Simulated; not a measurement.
## NMR shift of metallic HfMo2 from a Zeeman field

Aim: the contact shift that conduction electrons give to the nuclei of HfMo2, and how far it is converged.

Main program and level: unnamed code; DFT, PBE, plane-wave PAW, default files (PAW set soft_2), collinear spin, scalar-relativistic.

## 1. The structure

It takes space group Fd-3m (No. 227, cubic). The conventional cell has a = 7.555 Å, b = 7.555 Å, c = 7.555 Å, α = 90.00°, β = 90.00°, γ = 90.00°. Hf has 12 Mo at 3.13 Å and 4 Hf at 3.27 Å nearest. Mo has 6 Mo at 2.67 Å and 6 Hf at 3.13 Å nearest. Farther neighbours are not listed.

The cell is an entry of the Crystallography Open Database; it need not be the form that is stable at ambient conditions.

## 2. Applying a field to the spins

A field acting on the spins alone polarises the electrons at the Fermi level, and through exchange the cores. The spin density that this leaves at a nucleus gives the contact field (2μ₀/3) μB ρ_s, and its ratio to B is the isotropic contact shift K; the spin-dipolar anisotropy is not included. The field, 300 T, is far above laboratory fields so that the moment stands clear of numerical noise; it splits the spins by 35 meV, against a smearing of 100 meV. The net moment comes from states near the Fermi level, so the mesh must be dense.

The input, input.yaml:

```yaml
crystal:
  lattice:
    - [0.0, 3.7775, 3.7775]
    - [3.7775, 0.0, 3.7775]
    - [3.7775, 3.7775, 0.0]
  atoms:
    - { symbol: Hf, position: [0.75, 0.75, 0.75] }
    - { symbol: Hf, position: [0.5, 0.5, 0.5] }
    - { symbol: Mo, position: [0.125, 0.625, 0.125] }
    - { symbol: Mo, position: [0.125, 0.125, 0.625] }
    - { symbol: Mo, position: [0.625, 0.125, 0.125] }
    - { symbol: Mo, position: [0.125, 0.125, 0.125] }
kpoints:
  mp_grid: { grid: [8, 8, 8] }
scf:
  lower_state_search: "off"
  occupations: { method: fermi_dirac, width: 0.1 }
  convergence: { dr2_threshold: 1.0e-10 }
hamiltonian:
  xc: pbe
output:
  efg:
    contact_densities: true
    quadrupole_moments_barn: { Hf: 3.365, Mo: -0.022 }
  forces: false
  dos: { de: 0.02 }
  write_density: true
  write_potential: true
  elf: true
  volumetric_format: npy
magnetization:
  spin_polarized: true
  magnetic_field: 300
```

Run with:

```bash
> dft run input.yaml --threads 4 --pin off --max-ram 8192MiB --backend cpu --events-out ev --progress --plain --runs-dir out
```

Numbers of over 12 decimals in the logs are rounded to 6 here.

The program printed:

```text
[a pick of lines, long numbers rounded; other set-up, energy and force rows are left out]
Functional definition: PBE
Basis set: ecut = 420 eV, 2085 PW (Γ)
Symmetry: 48 space group operations
k-points: 29 of 512
SCF iter   1: F=—  HF=-51288.004939 eV  |F-HF|=—  |Δ(HF+E_count)|=         —  Δρ=1.08e-1 (↑1.08e-1 ↓1.08e-1)  dr2=1.48e2  dr2_m=2.13e-4  M=0.081 μB ∫|m|=0.081 μB  β_m=1.00  ethr=3.10e-3  ⟨swp⟩=4.5  Hψ=12002  notcnv=0  defer=20
preconditioner: auto → Kerker (q_TF=auto, 2.729 Å⁻¹)  [metal: Δε(μ)=0.020 eV  Ē_g=20.727 eV  σ=0.100 eV  W_gap=0.05  n_scr=26 (ndim 8)  ℏωp=35.0 eV  f_vac=0.000  D(μ)=4.64/eV (n_scr^D=50)]
SCF iter   2: F=—  HF=-51272.324165 eV  |F-HF|=—  |Δ(HF+E_count)|=    1.57e1  Δρ=5.26e-2 (↑5.25e-2 ↓5.26e-2)  dr2=2.93e1  dr2_m=2.49e-5  M=0.063 μB ∫|m|=0.063 μB  β_m=0.30  ethr=3.10e-3  ⟨swp⟩=3.0  Hψ=8675  notcnv=0  defer=205
SCF iter   3: F=—  HF=-51259.877192 eV  |F-HF|=—  |Δ(HF+E_count)|=    1.24e1  Δρ=5.18e-2 (↑5.04e-2 ↓5.18e-2)  dr2=1.60e-1  dr2_m=2.50e0  M=9.022 μB ∫|m|=9.022 μB  ethr=3.10e-3  ⟨swp⟩=3.2  Hψ=9213  notcnv=0  defer=195
SCF iter   4: F=—  HF=-51265.922480 eV  |F-HF|=—  |Δ(HF+E_count)|=         —  Δρ=4.64e-2 (↑4.64e-2 ↓3.99e-2)  dr2=4.54e-1  dr2_m=1.69e0  M=1.830 μB ∫|m|=1.837 μB  β_m=0.30  ethr=1.48e-4  ⟨swp⟩=2.5  Hψ=7368  notcnv=0  defer=173
SCF iter   5: F=—  HF=-51266.727806 eV  |F-HF|=—  |Δ(HF+E_count)|=   8.05e-1  Δρ=3.52e-2 (↑3.52e-2 ↓3.06e-2)  dr2=2.60e-1  dr2_m=9.75e-1  M=1.334 μB ∫|m|=1.340 μB  β_m=0.30  ethr=1.48e-4  ⟨swp⟩=2.1  Hψ=6448  notcnv=0  defer=173
SCF iter   6: F=—  HF=-51267.308912 eV  |F-HF|=—  |Δ(HF+E_count)|=   5.81e-1  Δρ=2.45e-2 (↑2.30e-2 ↓2.45e-2)  dr2=1.29e-1  dr2_m=5.44e-1  M=1.005 μB ∫|m|=1.010 μB  β_m=0.30  ethr=1.48e-4  ⟨swp⟩=2.1  Hψ=7839  notcnv=0  defer=174
SCF iter   7: F=—  HF=-51267.527395 eV  |F-HF|=—  |Δ(HF+E_count)|=   2.18e-1  Δρ=1.84e-2 (↑1.84e-2 ↓1.78e-2)  dr2=3.55e-2  dr2_m=3.16e-1  M=0.724 μB ∫|m|=0.728 μB  β_m=0.30  ethr=1.19e-4  ⟨swp⟩=1.9  Hψ=5040  notcnv=0  defer=159
SCF iter   8: F=—  HF=-51267.662151 eV  |F-HF|=—  |Δ(HF+E_count)|=   1.35e-1  Δρ=1.37e-2 (↑1.37e-2 ↓1.33e-2)  dr2=3.90e-3  dr2_m=1.79e-1  M=0.536 μB ∫|m|=0.540 μB  β_m=0.30  ethr=3.29e-5  ⟨swp⟩=2.1  Hψ=6716  notcnv=0  defer=162
SCF iter   9: F=—  HF=-51267.743930 eV  |F-HF|=—  |Δ(HF+E_count)|=   8.18e-2  Δρ=1.03e-2 (↑1.03e-2 ↓9.93e-3)  dr2=2.16e-3  dr2_m=1.01e-1  M=0.407 μB ∫|m|=0.410 μB  β_m=0.65  ethr=3.61e-6  ⟨swp⟩=2.0  Hψ=6170  notcnv=0  defer=156
SCF iter  10: F=—  HF=-51267.852816 eV  |F-HF|=—  |Δ(HF+E_count)|=   1.09e-1  Δρ=4.82e-4 (↑4.82e-4 ↓3.37e-4)  dr2=4.74e-4  dr2_m=8.94e-5  M=0.064 μB ∫|m|=0.064 μB  β_m=0.63  ethr=2.00e-6  ⟨swp⟩=2.1  Hψ=7135  notcnv=0  defer=156
SCF iter  11: F=—  HF=-51267.852496 eV  |F-HF|=—  |Δ(HF+E_count)|=         —  Δρ=3.65e-4 (↑3.65e-4 ↓3.60e-4)  dr2=1.81e-4  dr2_m=7.61e-5  M=0.049 μB ∫|m|=0.049 μB  β_m=0.63  ethr=4.39e-7  ⟨swp⟩=5.1  Hψ=10125  notcnv=0  defer=50
SCF iter  12: F=—  HF=-51267.852507 eV  |F-HF|=—  |Δ(HF+E_count)|=   1.08e-5  Δρ=1.56e-4 (↑1.56e-4 ↓1.24e-4)  dr2=1.30e-5  dr2_m=1.66e-5  M=0.053 μB ∫|m|=0.053 μB  β_m=0.62  ethr=1.68e-7  ⟨swp⟩=2.1  Hψ=7495  notcnv=0  defer=49
SCF iter  13: F=—  HF=-51267.852497 eV  |F-HF|=—  |Δ(HF+E_count)|=   9.97e-6  Δρ=9.27e-5 (↑8.65e-5 ↓9.27e-5)  dr2=1.23e-5  dr2_m=4.99e-6  M=0.055 μB ∫|m|=0.055 μB  β_m=0.62  ethr=1.21e-8  ⟨swp⟩=2.7  Hψ=7175  notcnv=0  defer=49
SCF iter  14: F=—  HF=-51267.852497 eV  |F-HF|=—  |Δ(HF+E_count)|=   5.07e-7  Δρ=1.63e-5 (↑1.59e-5 ↓1.63e-5)  dr2=2.16e-7  dr2_m=1.96e-7  M=0.057 μB ∫|m|=0.057 μB  β_m=0.81  ethr=1.14e-8  ⟨swp⟩=2.1  Hψ=6922  notcnv=0  defer=49
SCF iter  15: F=—  HF=-51267.852498 eV  |F-HF|=—  |Δ(HF+E_count)|=   1.62e-6  Δρ=5.00e-6 (↑2.66e-6 ↓5.00e-6)  dr2=6.91e-8  dr2_m=6.08e-9  M=0.058 μB ∫|m|=0.058 μB  β_m=0.75  ethr=2.00e-10  ⟨swp⟩=2.1  Hψ=7115  notcnv=0  defer=49
SCF iter  16: F=—  HF=-51267.852498 eV  |F-HF|=—  |Δ(HF+E_count)|=   8.35e-9  Δρ=1.38e-6 (↑1.33e-6 ↓1.38e-6)  dr2=3.59e-9  dr2_m=1.12e-9  M=0.058 μB ∫|m|=0.058 μB  β_m=0.87  ethr=6.40e-11  ⟨swp⟩=2.0  Hψ=7013  notcnv=0  defer=49
SCF iter  17: F=—  HF=-51267.852498 eV  |F-HF|=—  |Δ(HF+E_count)|=   4.43e-9  Δρ=3.78e-7 (↑3.66e-7 ↓3.78e-7)  dr2=2.26e-10  dr2_m=9.02e-11  M=0.058 μB ∫|m|=0.058 μB  β_m=0.94  ethr=3.33e-12  ⟨swp⟩=2.1  Hψ=7070  notcnv=0  defer=49
SCF iter  18: F=-51267.852498 eV  HF=-51267.852498 eV  |F-HF|=2.91e-11  |Δ(HF+E_count)|=  2.18e-10  Δρ=9.29e-8 (↑9.29e-8 ↓8.25e-8)  dr2=3.54e-12  dr2_m=6.68e-12  M=0.058 μB ∫|m|=0.058 μB  β_m=0.97  ethr=1.00e-12  ⟨swp⟩=7.2  Hψ=12043  notcnv=0
SCF iter  19: F=-51267.852498 eV  HF=-51267.852498 eV  |F-HF|=7.28e-12  |Δ(HF+E_count)|=  2.91e-11  Δρ=2.81e-8 (↑2.81e-8 ↓2.18e-8)  dr2=4.89e-13  dr2_m=5.69e-13  M=0.058 μB ∫|m|=0.058 μB  β_m=0.98  ethr=1.00e-12  ⟨swp⟩=1.3  Hψ=8238  notcnv=0
SCF iter  20: F=-51267.852498 eV  HF=-51267.852498 eV  |F-HF|=1.46e-11  |Δ(HF+E_count)|=  1.46e-11  Δρ=3.40e-9 (↑2.91e-9 ↓3.40e-9)  dr2=1.44e-14  dr2_m=6.16e-15  M=0.058 μB ∫|m|=0.058 μB  ethr=1.00e-12  ⟨swp⟩=1.0  Hψ=8207  notcnv=0
SCF converged after 20 iterations
Magnetization: 0.0579 μB (54.0290 up, 53.9710 down)
Absolute magnetization: 0.0579 μB (∫|ρ↑−ρ↓|, with the PAW one-centre terms)
Per-site moments (μB) at R_I (Å): [(0.00426175, 1.292007), (0.00426175, 1.292007), (0.00709617, 1.101827), (0.00709617, 1.101827), (0.00709617, 1.101827), (0.00709617, 1.101827)]
Free energy (F): -51267.852498 eV
Fermi energy:    20.081880 eV
--- PAW observables at the nuclei: V_zz in 10²¹ V/m², potentials from the cell's mean, atoms counted from 1 ---
  atom   1  Hf V_zz =    -0.000000   η = 0.0000   by run symmetry: forbidden   C_q = -0.0000 MHz
            electrostatic potential = -14185.159557 V   contact ρ = 7528632.921459 e/Å³   contact ρ_s (e/Å³): all electrons -0.016930, valence -0.016956
  atom   2  Hf V_zz =    -0.000000   η = 0.0000   by run symmetry: forbidden   C_q = -0.0000 MHz
            electrostatic potential = -14185.159557 V   contact ρ = 7528632.921459 e/Å³   contact ρ_s (e/Å³): all electrons -0.016930, valence -0.016956
  atom   3  Mo V_zz =    +0.254054   η = 0.0000   by run symmetry: allowed   C_q = -0.1351 MHz
            electrostatic potential = -6361.545488 V   contact ρ = 595283.414852 e/Å³   contact ρ_s (e/Å³): all electrons +0.031065, valence +0.039621
  atom   4  Mo V_zz =    +0.254054   η = 0.0000   by run symmetry: allowed   C_q = -0.1351 MHz
            electrostatic potential = -6361.545488 V   contact ρ = 595283.414852 e/Å³   contact ρ_s (e/Å³): all electrons +0.031065, valence +0.039621
  atom   5  Mo V_zz =    +0.254054   η = 0.0000   by run symmetry: allowed   C_q = -0.1351 MHz
            electrostatic potential = -6361.545488 V   contact ρ = 595283.414852 e/Å³   contact ρ_s (e/Å³): all electrons +0.031065, valence +0.039621
  atom   6  Mo V_zz =    +0.254054   η = 0.0000   by run symmetry: allowed   C_q = -0.1351 MHz
            electrostatic potential = -6361.545488 V   contact ρ = 595283.414852 e/Å³   contact ρ_s (e/Å³): all electrons +0.031065, valence +0.039621
--- Band table (eV; the first three rows and the last of 58) ---
  k-point 0 ↑: bands = ["-41.5426", "-41.5139", "-40.6951", "-40.4085", "-40.4085", "-40.4085", "-15.8801", "-15.0661", "-15.0661", "-15.0661", "-14.8005", "-14.8005", "-14.1688", "-14.1688", "-14.1688", "-13.9941", "-13.9941", "-13.9941", "-10.2626", "-10.2626", "-10.2626", "-10.0788", "-10.0788", "-10.0788", "8.4825", "8.4947", "8.4947", "8.4947", "8.5013", "8.5013", "8.5013", "8.5155", "8.5155", "8.5155", "8.5179" [...]
  k-point 1 ↑: bands = ["-41.5416", "-41.5147", "-40.6874", "-40.4169", "-40.4085", "-40.4085", "-15.8389", "-15.0541", "-15.0468", "-15.0468", "-14.7916", "-14.7916", "-14.1929", "-14.1929", "-14.1688", "-14.0558", "-14.0022", "-14.0022", "-10.2623", "-10.2623", "-10.2569", "-10.0869", "-10.0782", "-10.0782", "8.4832", "8.4944", "8.4944", "8.4945", "8.5015", "8.5026", "8.5026", "8.5137", "8.5137", "8.5151", "8.5173" [...]
  k-point 2 ↑: bands = ["-41.5390", "-41.5167", "-40.6666", "-40.4395", "-40.4086", "-40.4086", "-15.7328", "-15.0096", "-15.0020", "-15.0020", "-14.7555", "-14.7555", "-14.2696", "-14.2696", "-14.2266", "-14.1687", "-14.0155", "-14.0155", "-10.2617", "-10.2617", "-10.2486", "-10.1005", "-10.0766", "-10.0766", "8.4851", "8.4941", "8.4946", "8.4946", "8.5015", "8.5048", "8.5048", "8.5111", "8.5111", "8.5137", "8.5166" [...]
  k-point 28 ↓: bands = ["-41.4909", "-41.4909", "-40.5155", "-40.5155", "-40.3690", "-40.3690", "-15.1626", "-15.1626", "-14.7862", "-14.7862", "-14.5580", "-14.5580", "-14.5388", "-14.5388", "-14.2661", "-14.2661", "-14.1050", "-14.1050", "-10.2445", "-10.2445", "-10.1320", "-10.1320", "-10.0259", "-10.0259", "8.5279", "8.5279", "8.5343", "8.5343", "8.5356", "8.5356", "8.5431", "8.5431", "8.5442", "8.5442", "8.5508 [...]
```

It took 32 s on 4 threads of Arm Neoverse N1, shared host; peak memory 0.78 GiB.

The moment is 0.0579 μB a cell, a spin susceptibility of 18.0 × 10⁻⁶ emu per mole of atoms. With 7.769 T for 1 e/Å³:

| site | nucleus | contact shift (ppm) | from valence states | rest (mostly cores) |
| --- | --- | --- | --- | --- |
| Hf | 177Hf | -438 | -439 | 0.7 |
| Mo | 95Mo | 805 | 1030 | -222 |

The split depends on the files: semicore shells that they treat as valence count in the first part.

## 3. Is the response linear?

The shift is a ratio that holds only while the moment grows in step with the field, so the field is doubled.

Edit input.yaml of step 2 so:

```diff
@@ -25,9 +25,4 @@
   forces: false
-  dos: { de: 0.02 }
-  write_density: true
-  write_potential: true
-  elf: true
-  volumetric_format: npy
 magnetization:
   spin_polarized: true
-  magnetic_field: 300
+  magnetic_field: 600
```

The program printed:

```text
[a pick of lines, long numbers rounded; other set-up, energy and force rows are left out]
[...]
Basis set: ecut = 420 eV, 2085 PW (Γ)
[... 1 set-up line as in the run before ...]
k-points: 29 of 512
[...]
SCF converged after 20 iterations
Magnetization: 0.1164 μB (54.0582 up, 53.9418 down)
Absolute magnetization: 0.1165 μB (∫|ρ↑−ρ↓|, with the PAW one-centre terms)
Per-site moments (μB) at R_I (Å): [(0.00857579, 1.292007), (0.00857579, 1.292007), (0.014262, 1.101827), (0.014262, 1.101827), (0.014262, 1.101827), (0.014262, 1.101827)]
Free energy (F): -51267.854011 eV
Fermi energy:    20.082070 eV
[...]
atom   1  Hf V_zz =    +0.000000   η = 0.0000   by run symmetry: forbidden   C_q = +0.0000 MHz
[...]
atom   2  Hf V_zz =    +0.000000   η = 0.0000   by run symmetry: forbidden   C_q = +0.0000 MHz
[...]
atom   3  Mo V_zz =    +0.238528   η = 0.0000   by run symmetry: allowed   C_q = -0.1269 MHz
[...]
atom   4  Mo V_zz =    +0.238528   η = 0.0000   by run symmetry: allowed   C_q = -0.1269 MHz
[...]
atom   5  Mo V_zz =    +0.238528   η = 0.0000   by run symmetry: allowed   C_q = -0.1269 MHz
[...]
atom   6  Mo V_zz =    +0.238528   η = 0.0000   by run symmetry: allowed   C_q = -0.1269 MHz
[...]
```

Run time: 29 s. Hardware: 4 threads; peak memory 0.71 GiB; 1.7 min of CPU time.

The moment goes from 0.0579 to 0.116 μB, a factor of 2.01, and the shift of Hf from -438 to -442 ppm. The response is linear on all sites, to 3 % of the larger of shift and valence part or 3 ppm; the largest move is -4 ppm, on Hf.

## 4. How settled the numbers are

Each row names what differs in the settings from the first run, the PAW files staying the same unless named (PBE, default files (PAW set soft_2), mesh 8×8×8, fermi dirac smearing of 0.1 eV, cutoff 420 eV, 300 T). Shifts in ppm; times on 4 threads of Arm Neoverse N1, shared host.

| run | time | χ_s (10⁻⁶ emu/mol) | Hf | Mo |
| --- | --- | --- | --- | --- |
| first run | 32 s | 18.0 | -438 | 805 |
| fermi dirac 0.025 eV | 26 s | 8.95 | -66 | 350 |
| volume × 1.040 | 27 s | 19.7 | -624 | 768 |
| fermi dirac 0.15 eV | 29 s | 22.2 | -524 | 781 |

## 5. What came out

```
177Hf contact shift : -438 ppm
95Mo contact shift  : 805 ppm
spin susceptibility : 18.0 × 10⁻⁶ emu per mole of atoms
```

The spin part of the Knight shift is -438 ppm on Hf and 805 ppm on Mo in the first run. For its size, with shifts under 60 ppm counted as 60, Hf moves most with the settings. Widening the smearing to 0.15 eV changes the shift of Hf by -86 ppm. No row of the table has a finer mesh on this cell, so the value may still hold a sampling error. Narrowing the smearing to 0.025 eV on the same mesh changes the shift of Hf by +373 ppm; a narrower smearing also needs a finer mesh, so this mixes a real change with noise. Over the rows of this table on the first cell the shift spans -524 to -66 ppm on Hf and 350 to 805 ppm on Mo. 1 further run of this session (failed, refused or on trial settings) is not shown. The orbital shift is left out; on d- and f-block metals such as Hf and Mo it can be large. Spin-orbit coupling is missing.

[Logs are printed without paths, hosts, clocks, repeated set-up lines and the standing remarks that a program may print on its own settings, such as how far it seeks lower states.]

[Hosts, paths, dates, database ids (printed as entryN), source tags and the programs' standing remarks are cut or masked in the printed files.]
